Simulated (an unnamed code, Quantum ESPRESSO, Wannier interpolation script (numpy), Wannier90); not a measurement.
# Do two codes agree on the Hall response of Fe?, part 2 of 2

The same cell of Fe goes through two programs. Which numbers are robust?

unnamed code, and Quantum ESPRESSO with Wannier90; PBEsol, plane waves, spinors with spin–orbit coupling; Wannier interpolation.

So far. Step 4 (Interpolation on dense meshes): On the meshes from coarse to fine the spin Hall component z:xy at 300 K reads -234, -289 and -259 (hbar/e) S/cm. The last step changes it by about 12 %, so the sum is not converged. Step 5 (SCF on spinors, Quantum ESPRESSO): The run ends ferromagnetic, in the typed pattern.

### Step 6. States on the Wannier mesh

Level of this step: PBEsol plane-wave DFT on spinors with spin-orbit coupling, PseudoDojo norm-conserving fully relativistic potentials (Quantum ESPRESSO).

This interface needs every point of a uniform mesh, without symmetry, and many empty states for the outer window.

Input file nscf.in:

```
&control
  calculation = 'nscf', prefix = 'w', outdir = './tmp', pseudo_dir = './pseudo', verbosity = 'low'
/
&system
  ibrav = 0, nat = 2, ntyp = 1
  ecutwfc = 77
  occupations = 'smearing', smearing = 'fd', degauss = 0.003675
  nbnd = 90
  noncolin = .true., lspinorb = .true.
  starting_magnetization(1) = 0.262, angle1(1) = 0.0000, angle2(1) = 0.0000
  nosym = .true., noinv = .true.
/
&electrons
  conv_thr = 1e-09, mixing_beta = 0.4, mixing_mode = 'plain', electron_maxstep = 100, diago_full_acc = .true.
/
CELL_PARAMETERS angstrom
 1.70007537 -1.72623566 0.00000000
 1.70007537 1.72623566 0.00000000
 0.00000000 0.00000000 3.70970325
ATOMIC_SPECIES
 Fe 1.0 Fe.upf
ATOMIC_POSITIONS crystal
 Fe 0.50000000 0.50000000 0.50000000
 Fe 0.00000000 0.00000000 0.00000000
K_POINTS crystal
144
 0.0000000000 0.0000000000 0.0000000000 0.00694444
 0.0000000000 0.0000000000 0.2500000000 0.00694444
 0.0000000000 0.0000000000 0.5000000000 0.00694444
 ... (the rest of the uniform mesh)
```

Launch:

```bash
$ OMP_NUM_THREADS=1 mpirun -n 2 pw.x -nk 2 -in nscf.in > nscf.out
```

The log of the run:

```text
[excerpt: banner, timings and solver notes left out]
[banner, memory and clock lines left out]
     bravais-lattice index     =            0
     lattice parameter (alat)  =       4.5785  a.u.
     unit-cell volume          =     146.9380 (a.u.)^3
     number of atoms/cell      =            2
     number of atomic types    =            1
     number of electrons       =        32.00
     number of Kohn-Sham states=           90
     kinetic-energy cutoff     =      77.0000  Ry
     charge density cutoff     =     308.0000  Ry
[...]
new r_m :   0.4125 (alat units)  1.8886 (a.u.) for type    1
     The potential is recalculated from file :
     ./tmp/w.save/charge-density
     Starting wfcs are   40 randomized atomic wfcs +   50 random wfcs
     Band Structure Calculation
     End of band structure calculation
     Number of k-points >= 100: set verbosity='high' to print the bands.
     the Fermi energy is    19.4583 ev
     (compare with:    19.4722 eV, computed in scf)
     XML data file, pseudopotentials, collected wavefunctions
```

### Step 7. The interface to Wannier90

Overlaps between neighbouring points give spreads and the position operator; the spin matrices serve the spin current.

Input file pw2wan.in:

```
&inputpp
  outdir = './tmp', prefix = 'w', seedname = 'w'
  write_mmn = .true., write_amn = .true., write_spn = .true., spn_formatted = .true.
/
```

Launch:

```bash
$ OMP_NUM_THREADS=1 mpirun -n 2 pw2wannier90.x -in pw2wan.in > pw2wannier90.out
```

The log of the run:

```text
[excerpt: banner, timings and solver notes left out]
[banner, memory and clock lines left out]
     Reading nscf_save data
     ./tmp/w.save/
     IMPORTANT: XC functional enforced from input :
     Exchange-correlation= PBESOL
                           (   1   4  10   8   0   0   0)
     Any further DFT definition will be discarded
     Please, verify this is what you really want
     Reading collected, re-writing distributed wavefunctions
      Spin CASE ( non-collinear )
  Wannier mode is: standalone
  -----------------
  *** Reading nnkp
  -----------------
[...]
0.701687    0.000000    0.765570  1  1  1    1.000000
[... cut ...]
  *** Compute  A projections
  Number of local k points =      144
  AMN calculated
  ---------------
  *** Compute  M
  ---------------
  Number of local k points =      144
  MMN calculated
  ------------------
  *** Compute  Spin
  ------------------
  Number of local k points =      144
  SPIN calculated
  *** Orbital terms are not computed
  *** SHC terms are not computed
  ----------------
  *** Write bands
  ----------------
  *** Plot info is not printed
  *** Parity info is not printed
  ------------
  *** Stop pp
  ------------
     Internal routines:
     Internal routines:
```

### Step 8. Wannier90

The subspace is chosen for smoothness across the zone with the frozen states kept; with no localisation steps the functions are the projections of the trial orbitals on that subspace.

Input file w.win:

```
num_wann = 36
num_bands = 74
exclude_bands = 1-16
dis_win_max = 70.62
dis_froz_max = 22.47
dis_num_iter = 100
dis_conv_tol = 1e-7
dis_mix_ratio = 0.8
num_iter = 0
conv_tol = 1e-6
conv_window = 4
num_print_cycles = 50
guiding_centres = true
spinors = true
spn_formatted = true
write_u_matrices = true
begin projections
f=0.500000,0.500000,0.500000:s;p;d
f=0.000000,0.000000,0.000000:s;p;d
end projections
begin unit_cell_cart
ang
 1.70007537 -1.72623566 0.00000000
 1.70007537 1.72623566 0.00000000
 0.00000000 0.00000000 3.70970325
end unit_cell_cart
begin atoms_frac
Fe 0.50000000 0.50000000 0.50000000
Fe 0.00000000 0.00000000 0.00000000
end atoms_frac
mp_grid = 6 6 4
begin kpoints
 0.0000000000 0.0000000000 0.0000000000
 0.0000000000 0.0000000000 0.2500000000
 0.0000000000 0.0000000000 0.5000000000
 ... (the rest of the uniform mesh)
end kpoints
```

Launch:

```bash
$ OMP_NUM_THREADS=1 mpirun -n 2 wannier90.x w > wannier90.out
```

The log of the run:

```text
[excerpt: banners, tables of k-points and intermediate centres left out]
                                    SYSTEM
                                    ------
                              Lattice Vectors (Ang)
                    a_1     1.700075  -1.726236   0.000000
                    a_2     1.700075   1.726236   0.000000
                    a_3     0.000000   0.000000   3.709703
                   Unit Cell Volume:      21.77396  (Ang^3)
                        Reciprocal-Space Vectors (Ang^-1)
                    b_1     1.847914  -1.819909   0.000000
[...]
 All done: wannier90 exiting
```

Wannier90's subspace iteration was stopped at its cap, which is common practice; the check of the interpolation is the first test of the model.

This step gave:

| Item | Value |
| --- | --- |
| gauge-invariant spread | 20.26 Å² |
| diagonal spread | 2.42e-5 Å² |
| off-diagonal spread | 17.13 Å² |
| total spread | 37.39 Å² |

Interpolated by postw90 (geninterp) along a path through the zone, the model misses the run's bands near the Fermi energy by 12 meV r.m.s. (137 meV at most).

### Step 9. Interpolation on dense meshes

The same sums are made on Wannier90's model.

A script takes Wannier90's subspace and gauge as they are, with no iterations of its own, and reads the exact spin matrices. Pairs of states closer than 0.02 eV are damped in the spin and orbital sums (the key broadening serves the optics alone). Meshes are rounded to multiples of the Wannier mesh, and the results are averaged over the point group, which imposes its zeros and equalities. The key l_leaves_out drops the listed p shells from the orbital operator. Vectors are given as (σ_yz, σ_zx, σ_xy). The axis is that of the majority spin, which the programs print as a positive magnetization (up less down electrons); the magnetic moment of electrons points against their spin, so papers that count along it give the other sign.

Input file berry.in:

```
seed = w
model = wannier90
reduce_mesh = true
fermi_energy = 19.47221
temperature = 300
threads = 2
electrons = 16
moments = 0.000 -0.000 2.332  0.000 -0.000 2.332
meshes = 18 18 12  36 36 24  54 54 36
outer_window = 10.36 70.62
frozen_window = 10.36 22.47
l_leaves_out = 2 5  # p shells of the metals
broadening = 0.2
plane = -0.5 -0.5 -0.0  1 0 0  0 1 0
plane_points = 61
node_window = 0.2
node_mesh = 14
```

Launch:

```bash
$ python berry.py berry.in
```

The log of the run:

```text
Wannier interpolation of Berry-phase quantities

 bands 74, functions 36, k-points 144 (6 6 4), neighbours 8
 states in the outer window: 56 to 72; frozen: 20 to 24
 subspace: Omega_I = 20.2561 A^2 [...]; least singular value of the projections 2.17e-01; [...]; share on the trial orbitals 0.9854
 total spread 37.3858 A^2
   n      centre (A)                     spread (A^2)
   1    1.7001    0.0000    1.8549     1.6896
   2    1.7001    0.0000    1.8549     1.6991
   3    1.7001    0.0000    1.8549     1.5801
   4    1.7001    0.0000    1.8549     1.6184
   5    1.7001    0.0000    1.8549     1.6579
   6    1.7001    0.0000    1.8549     1.6843
[...]
sums are averaged over 8 operations of the point group (4 with time reversal)
 Fermi level of the model for 16 electrons at 300 K: 19.4647 eV (-7 meV from the typed one)
 model ready after 10 s

 anomalous Hall conductivity at the Fermi level (S/cm)
   mesh            T = 0: yz          zx          xy    |  T: yz          zx          xy       seconds   points summed
   18   18   12          0.0         0.0     -1142.2  |         0.0         0.0     -1307.7       5.8      3888
   36   36   24          0.0         0.0     -1403.8  |         0.0         0.0     -1472.0      10.7      7488
   54   54   36          0.0         0.0     -1619.4  |         0.0         0.0     -1476.4      25.6     18000
 mesh 18 18 12: spin Hall z:xy x:yz y:zx    -234.2    1425.7     698.6; orbital    1982.9    1958.1    2396.1; Nernst   0.000   0.000  -4.984
 mesh 36 36 24: spin Hall z:xy x:yz y:zx    -274.9    1939.6     439.3; orbital    1971.3    1931.8    2411.0; Nernst   0.000   0.000  -3.899
 mesh 54 54 36: spin Hall z:xy x:yz y:zx    -243.2    1887.8     512.4; orbital    2005.7    1924.7    2449.0; Nernst   0.000   0.000  -3.335
 largest part removed by the averaging on the shifted mesh 18 18 12 (noise of model and mesh): ahc 25, shc 390, ohc 135

 at the Fermi level, T = 300 K: states below 15.995, density of states 2.313 /eV a cell
 anomalous Nernst conductivity yz zx xy (A/(m K)):     0.000     0.000    -3.335
 plasma energies xx yy zz (eV):    6.454    6.473    6.112
 spin moment of the model (muB):    0.000    0.000    4.613
 orbital moment about the atoms (muB):   0.0000   0.0000   0.1322
 spin Hall conductivity ((hbar/e) S/cm); rows current, columns field
   x         0.0        0.0        0.0
             0.0        0.0     1887.8
             0.0     -555.5        0.0
   y         0.0        0.0    -1588.4
             0.0        0.0        0.0
           512.4        0.0        0.0
   z         0.0     -243.2        0.0
           231.3        0.0        0.0
             0.0        0.0        0.0
 orbital (atom-centred) Hall conductivity ((hbar/e) S/cm); rows current, columns field
   x         0.0        0.0        0.0
             0.0        0.0     1924.7
             0.0    -2475.5        0.0
   y         0.0        0.0    -1972.7
             0.0        0.0        0.0
          2449.0        0.0        0.0
   z         0.0     2005.7        0.0
         -2125.5        0.0        0.0
             0.0        0.0        0.0
[...]
curvature map on 61 x 61 points: largest |Omega| x y z (A^2)        0.0        0.0      776.1

 touching points of neighbouring bands within 0.2 eV: 40 found (11 s; the search isn't exhaustive)
    k (fractional)              lower band  E-EF (eV)  Chern number
   0.3731  -0.4793  -0.0622       13      -0.052 line or unresolved
  -0.4681   0.3052  -0.1976       13      -0.047 line or unresolved
   0.4721  -0.1735   0.4934       15      -0.095 line or unresolved
  -0.1734   0.4724   0.4992       15      -0.094 line or unresolved
  -0.4729   0.1738   0.5000       15      -0.095 line or unresolved
   0.1738  -0.4729   0.5000       15      -0.095 line or unresolved
  -0.4771   0.0084  -0.4862       16       0.007 line or unresolved
   0.0076  -0.4708  -0.4747       16      -0.019 line or unresolved
   0.0114  -0.0495   0.0810       15       0.017 line or unresolved
  -0.0495   0.0114   0.0810       15       0.017 line or unresolved
  -0.4722   0.3160   0.2105       13      -0.020 line or unresolved
   0.3160  -0.4722   0.2105       13      -0.020 line or unresolved
  -0.2006  -0.1350   0.0844       16      -0.122 line or unresolved
  -0.1350  -0.2006   0.0844       16      -0.122 line or unresolved
   0.1995  -0.0624  -0.1892       16      -0.171 line or unresolved
  -0.0624   0.1995  -0.1892       16      -0.171 line or unresolved
   0.0880   0.0719  -0.0594       15      -0.039 line or unresolved
   0.1501   0.0013   0.1553       16      -0.110 line or unresolved
   0.0013   0.1501   0.1553       16      -0.110 line or unresolved
  -0.2724  -0.4884  -0.1248       14      -0.166 line or unresolved
  -0.4884  -0.2724  -0.1248       14      -0.166 line or unresolved
  -0.4810   0.3300  -0.2598       15       0.033 line or unresolved
   0.3300  -0.4810  -0.2598       15       0.033 line or unresolved
  -0.1224   0.1176   0.1527       16      -0.106 line or unresolved
   0.1176  -0.1224   0.1527       16      -0.106 line or unresolved
  -0.1234   0.0777  -0.1426       15      -0.105 line or unresolved
   0.0777  -0.1234  -0.1426       15      -0.105 line or unresolved
   0.2427  -0.4794   0.3725       15      -0.079 line or unresolved
  -0.4794   0.2427   0.3725       15      -0.079 line or unresolved
   0.3018  -0.4087   0.1678       13      -0.165 line or unresolved
  -0.4087   0.3018   0.1678       13      -0.165 line or unresolved
  -0.2025   0.1523   0.0910       16      -0.044 line or unresolved
   0.1523  -0.2025   0.0910       16      -0.044 line or unresolved
  -0.2057   0.0200   0.2322       16      -0.186 line or unresolved
   0.0200  -0.2057   0.2322       16      -0.186 line or unresolved
   0.4476  -0.2078   0.2164       15      -0.175 line or unresolved
  -0.2078   0.4476   0.2164       15      -0.175 line or unresolved
   0.3027  -0.4800   0.2079       14      -0.029 line or unresolved
  -0.4800   0.3027   0.2079       14      -0.029 line or unresolved
  -0.4329  -0.4035  -0.2698       13       0.044 line or unresolved

 done after 70 s
```

It took 70 s on 2 threads; peak memory 0.54 GiB.

The model follows the run's bands within 1.5 eV of the Fermi energy to 12 meV r.m.s. and 137 meV at worst, inside the 50 and 400 meV that were set as limits.

On the meshes from coarse to fine the Hall conductivity along the spin axis at 300 K reads -1308, -1472 and -1476 S/cm. The last step changes it by under 1 %.

On the meshes from coarse to fine the spin Hall component z:xy at 300 K reads -234, -275 and -243 (hbar/e) S/cm. The last step changes it by about 13 %, so the sum is not converged.

### Step 10. Side by side

Potentials: norm-conserving in the unnamed code, norm-conserving in Quantum ESPRESSO (the same PseudoDojo files). Cutoffs 980 and 1047.6 eV, self-consistent meshes 9×9×6 and 9×9×6, smearing 0.05 and 0.05 eV.

| quantity | unnamed code | Quantum ESPRESSO |
| --- | --- | --- |
| Hall conductivity along the spin axis (S/cm) | -1469 | -1476 |
| spin Hall conductivity ((hbar/e) S/cm) | -259 | -243 |
| miss along the path near the Fermi energy, r.m.s. (eV) | 0.01443 | 0.0122 |

The runs together. The anomalous Hall conductivity by shift of the Fermi energy, zero at the neutral filling:

| shift of the Fermi energy (eV) | unnamed code (S/cm) | Quantum ESPRESSO (S/cm) |
| --- | --- | --- |
| -1.50 | -305 | -240 |
| -1.40 | -130 | -86.7 |
| -1.30 | 343 | 381 |
| -1.20 | 10.7 | -18.3 |
| -1.10 | -162 | -168 |
| -1.00 | -610 | -594 |
| -0.90 | -515 | -495 |
| -0.80 | -518 | -507 |
| -0.65 | -1059 | -1029 |
| -0.55 | -1462 | -1377 |
| -0.45 | -957 | -879 |
| -0.35 | -1104 | -1083 |
| -0.25 | -1061 | -1050 |
| -0.15 | -1442 | -1464 |
| -0.05 | -1695 | -1697 |
| 0.00 | -1469 | -1476 |
| 0.05 | -1261 | -1257 |
| 0.15 | -1081 | -1083 |
| 0.25 | -865 | -886 |
| 0.35 | -776 | -799 |
| 0.45 | -778 | -780 |
| 0.55 | -698 | -708 |
| 0.65 | -551 | -507 |
| 0.80 | -442 | -430 |
| 0.90 | -334 | -319 |
| 1.00 | -275 | -290 |
| 1.10 | -196 | -190 |
| 1.20 | -205 | -207 |
| 1.30 | -272 | -278 |
| 1.40 | -606 | -757 |
| 1.50 | -596 | -568 |

### Step 11. A check by hand

The volume an atom is 10.89 Å³, and its cube root, d = 2.22 Å, serves as a length scale. One conductance quantum over that length gives (e²/h)/d = 3.874×10⁻⁵ S / 2.22×10⁻⁸ cm = 1745 S/cm. The computed -1476 S/cm is -0.85 of that. For a sample with a resistivity of 50 μΩ cm (σ = 2×10⁴ S/cm, a value assumed for the example) the Hall angle would be -1476/20000 = -7.4 %.

### Step 12. What came out

```yaml
hall_conductivity_along_the_spin_axis_dft: -1469 S/cm
hall_conductivity_along_the_spin_axis_quantum_espresso: -1476 S/cm
spin_hall_conductivity_dft: -259 (hbar/e) S/cm
spin_hall_conductivity_quantum_espresso: -243 (hbar/e) S/cm
```

What this shows: The Hall conductivities, -1469 and -1476, differ by 0.47 % of the larger. The spin Hall conductivities, -259 and -243, differ by 6.2 % of the larger, which lies inside the last mesh step of the sums (32), so no difference between the programs is shown. In doubt for the unnamed code: the spin Hall value (not converged in the mesh; on the coarsest mesh the averaging over the point group removed a part that isn't small against it). A shift of the Fermi energy by ±0.1 eV moves the largest component of the unnamed-code model between -1701 and -1165 S/cm. Leaving out the off-diagonal position elements (the tight-binding limit) moves the Hall vector by 0.32 %. In doubt for Quantum ESPRESSO: the spin Hall value (not converged in the mesh; on the coarsest mesh the averaging over the point group removed a part that isn't small against it). Over the scan the two curves (xy) lie furthest apart at a shift of 1.40 eV (-606 against -757), which is 8.9 % of the larger curve's peak. Both models are summed by one script on like meshes, so this tests the states and the Wannier functions, not the sum. The spin operators differ too: projected for the unnamed code, exact for Quantum ESPRESSO. postw90, at 0 K, on coarse meshes and at the typed Fermi energy, gives a Hall vector of (0, 0, -1126) S/cm on 13×13×9 and a spin Hall component z:xy of -201 on 18×18×12; sums at 0 K on such meshes scatter, so these are rough checks. The self-consistent runs give net moments of 4.63 and 4.63 μB a cell. In the results only the spin Hall component with the spin along the moments is given; where spin–orbit splittings are small, it also hangs on the damping of close pairs (0.02 eV here). Only the intrinsic part is computed; wherever there are carriers, scattering adds side-jump and skew parts of either sign. The typed magnetic state was kept; it was not shown to be the lowest, and a real sample may order otherwise. This is not the structure that the element takes at ambient conditions.

[Logs and program files are shortened in this print: banners, set-up blocks, solver, clock and traceback lines can be left out without a mark of their own.]

[Logs are printed without paths, hosts, clocks, repeated set-up lines and the standing remarks that a program may print on its own settings, such as how far it seeks lower states.]

[Hosts, paths, dates, database ids (printed as entryN), source tags and the programs' standing remarks are cut or masked in the printed files.]

[Where a cell is said to come from a database of computed structures, the database is the Materials Project.]

[Lattice constants of own cells that a recipe calls measured were typed without a cited source.]

[This study's Quantum ESPRESSO runs used version 7.5.]
